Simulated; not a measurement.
# H_i (bond centre, by F) (0) in a 64-atom cell of YF3 (Pnma), part 3 of 3

One charge state (0) of a hydrogen interstitial in YF3 (Pnma), run in a cell of 64 host atoms with 1 H put in.

Plane-wave PAW DFT, r2SCAN, PBEsol and LDA; relaxation and single points of a defect supercell.

So far. Step 3 (Single point): Under r2SCAN at the zone centre alone, the highest filled state is spin up, spread over 3 of 65 atoms, and the lowest empty one, 3.63 eV above it, is spin down, spread over 3 of 65 atoms. Step 4 (Single point on the relaxed structure, PBEsol): Under PBEsol at the zone centre alone, the highest filled state is spin up, spread over 3 of 65 atoms, and the lowest empty one, 2.28 eV above it, is spin down, spread over 3 of 65 atoms.

### Step 4. Single point on the relaxed structure, PBEsol (continued)

Level of this step: plane-wave PAW DFT, PBEsol; single point of a neutral defect supercell on the structure relaxed with r2SCAN.

Contact couplings A = (2/3) μ0 ge μB gN μN ρs / (2S h), for each element's most abundant magnetic isotope:

```
atom  isotope  distance from the centre (Å)  contact spin density (e/Å³)  A (MHz)
 H65       1H                          1.52                         1.92   1272.0
 F51      19F                          1.17                        0.633    394.6
 F56      19F                          2.89                        0.619    386.0
 F11      19F                          3.02                        0.540    336.4
 F28      19F                          3.03                        0.535    333.4
```

### Step 5. Single point, LDA

LDA on the same structure is run to see how far the result rests on the functional, though not on the errors that semilocal functionals share.

Input file q0_M1.lda/input.yaml:

```yaml
crystal:
  checkpoint: "../q0_M1.relax.run"
  host: checkpoint
basis:
  ecutwfc: 420
  xc_grid: 2
hamiltonian:
  xc: lda
kpoints:
  mp_grid: { grid: [1, 1, 1] }
magnetization:
  spin_polarized: true
  initial_magnetization: 1
  spin_locking: { lock_magnetization: hard }
scf:
  occupations: { method: fermi_dirac, width: 0.01 }
  max_iter: 60
output:
  forces: true
  eigenvalues: true
  charged_corrections:
    epsilon: [2.81, 2.74, 2.67]
    static_epsilon: [10.69, 10.35, 16.22]
    defect_position: [0.402248, 0.347752, 0.66232]
checkpoint:
  write: "../q0_M1.lda.run"
  compress: false
  write_wavefunctions: false
  write_every: 100000
```

Started as:

```
> dft run input.yaml --threads 4 --pin off --max-ram 6594MiB --backend cpu --events-out ev --progress --plain --runs-dir out
```

Numbers of over 12 decimals in the logs are rounded to 6 here.

The log of the run:

```text
[...]
Crystal: 65 atoms, lattice volume = 766.085 Å³
Basis set: ecut = 420 eV, 15003 PW (Γ), exchange–correlation on 128×128×120 points (8 copies of the dense FFT grid, shifted against one another)
Bands: 322, of which v1, the nominal top of the filled ones, is band 257 counted from 1 (256 counted from 0)
Symmetry: 1 space group operations
[...]
k-points: 1
[...]
Starting moments: Σ|m| = 1 μB on 1 of 65 sites
[...]
SCF iter   1: F=—  HF=-98204.294233 eV  |F-HF|=—  |Δ(HF+E_count)|=         —  Δρ=5.61e-2 (↑5.51e-2 ↓5.61e-2)  dr2=8.64e1  dr2_m=6.56e-2  M=1.000 μB ∫|m|=1.012 μB  β_m=0.30  ethr=3.10e-3  ⟨swp⟩=6.5  Hψ=2211  notcnv=0  defer=74
[...]
--- Forces (eV/Å), atoms counted from 1 ---
  atom   1  Y      0.00198392     0.00021216     0.00286757
  atom   2  Y      0.05428530    -0.00032549    -0.00775950
  [... 8 atoms left out ...]
  atom  11  F      0.04686696     0.05653610     0.01977590
  [... 16 atoms left out ...]
  atom  28  F      0.04731999    -0.05737162     0.01955443
  [... 8 atoms left out ...]
  atom  37  Y     -0.05528254     0.00063159     0.02994235
  [... 3 atoms left out ...]
  atom  41  F     -0.08192826    -0.07129205    -0.02091321
  [... 5 atoms left out ...]
  atom  47  F      0.06739769    -0.04052652     0.02707426
  [... 3 atoms left out ...]
  atom  51  F     -0.04589263     0.00023265    -0.01086572
  [... 4 atoms left out ...]
  atom  56  F      0.01252884    -0.00003296     0.02023025
  [... 1 atom left out ...]
  atom  58  F     -0.08188517     0.07133618    -0.02090906
  [... 4 atoms left out ...]
  atom  63  F      0.06774480     0.03999594     0.02672275
  [... 1 atom left out ...]
  atom  65  H      0.02502685     0.00013492    -0.08720264
  max |Σ_I F_I| component: 3.51e-5 eV/Å
--- Band table (eV) ---
[...]
[key lines of the parts left out:]
SCF converged after 11 iterations
Magnetization: 1.0000 μB (257.0000 up, 256.0000 down)
Free energy (F): -98178.026802 eV
Fermi energy:    9.105349 (↑ 10.495532, ↓ 7.600458) eV
```

The job ended after 15 s (4 threads of Arm Neoverse V2, shared host; peak memory 1.5 GiB; 56 s of CPU time).

Under LDA at the zone centre alone the largest force component on this structure is 0.09 eV/Å. Filled and empty levels lie 1.86 eV apart, against 3.63 eV under r2SCAN at the same k-points.

The largest moments in the atoms' spheres: H65 0.52, F56 0.06, F11 0.05, F28 0.05, F51 0.05, Y37 0.04 μB.

From the caveats of place-levels on the r2SCAN run of this state at the zone centre alone, each cut to its opening words:

- charge 0 (1 μB): its only k-point is the zone centre, where a defect's energies can be off by tenths of an eV or more
- charge 0 (1 μB): its displacements don't fall off away from the defect: farther atoms stand 0.016 Å off the host's places
- charge 0 (1 μB): flagged: stability check not made

### Step 6. Summary of results

```json
{
  "charge": "0",
  "total moment": "1.00 μB, locked in the input",
  "energy gained in the first finished relaxation of this state as set up": "9.91 eV, from the start as set up",
  "largest displacement from the places given at the start (r2SCAN)": "1.52 Å",
  "neighbours of H65 (r2SCAN)": "F 1.89, F 1.90, F 1.95, F 2.01, Y 2.09, F 2.44, F 2.44 Å",
  "highest filled state at the first k-point (r2SCAN, zone centre alone)": "spin up, spread over 3 of 65 atoms",
  "lowest empty state at the first k-point (r2SCAN, zone centre alone)": "3.63 eV above it, spin down, spread over 3 of 65 atoms",
  "largest moment in an atom's sphere (r2SCAN, zone centre alone)": "0.58 μB on H65",
  "largest contact hyperfine coupling (r2SCAN, zone centre alone)": "1436 MHz (1H, H65)",
  "highest filled state at the first k-point (PBEsol, zone centre alone)": "spin up, spread over 3 of 65 atoms",
  "lowest empty state at the first k-point (PBEsol, zone centre alone)": "2.28 eV above it, spin down, spread over 3 of 65 atoms",
  "largest moment in an atom's sphere (PBEsol, zone centre alone)": "0.53 μB on H65",
  "largest contact hyperfine coupling (PBEsol, zone centre alone)": "1272 MHz (1H, H65)",
  "largest moment in an atom's sphere (LDA, zone centre alone)": "0.52 μB on H65"
}
```

In words: At charge 0 the cell relaxes by 9.91 eV from its start (a figure that depends in part on that start) in its first finished relaxation; after the last one (r2SCAN) atoms stand up to 1.52 Å from the places given at the start; at the first k-point (r2SCAN, zone centre alone) the highest filled state is spread over 3 of 65 atoms and the lowest empty one lies 3.63 eV above it. place-levels (r2SCAN) holds charge 0 at 1 μB, and puts (+1/0) at 6.26 eV (no change of the lowest state) and (0/−1) at 4.59 eV (no change of the lowest state) above the valence top, with a gap of 8.67 eV. The energy fell by 9.913 eV from the randomly displaced start; against the sites as typed, H65 ends farthest off, by 1.52 Å, once the mean shift is taken out. H65 ends 1.52 Å from where it was put, so the defect's name tells the start alone. What this leaves open (r2SCAN results): sampling at the zone centre alone can move energies of charged and open-shell states by tenths of an eV or more in cells of this size; the images are only 8.8 Å apart; r2SCAN makes the gap too small and tends to spread out bound carriers.

[Logs are printed without paths, hosts, clocks, repeated set-up lines and the standing remarks that a program may print on its own settings, such as how far it seeks lower states.]

[Hosts, paths, dates, database ids (printed as entryN), source tags and the programs' standing remarks are cut or masked in the printed files.]

[A defect's name tells the site on which it was built; relaxed atoms can leave that site.]

[For some hosts the program warned that the k-mesh of the response run may be too coarse for force constants and the static dielectric constant; such warnings are not shown here.]
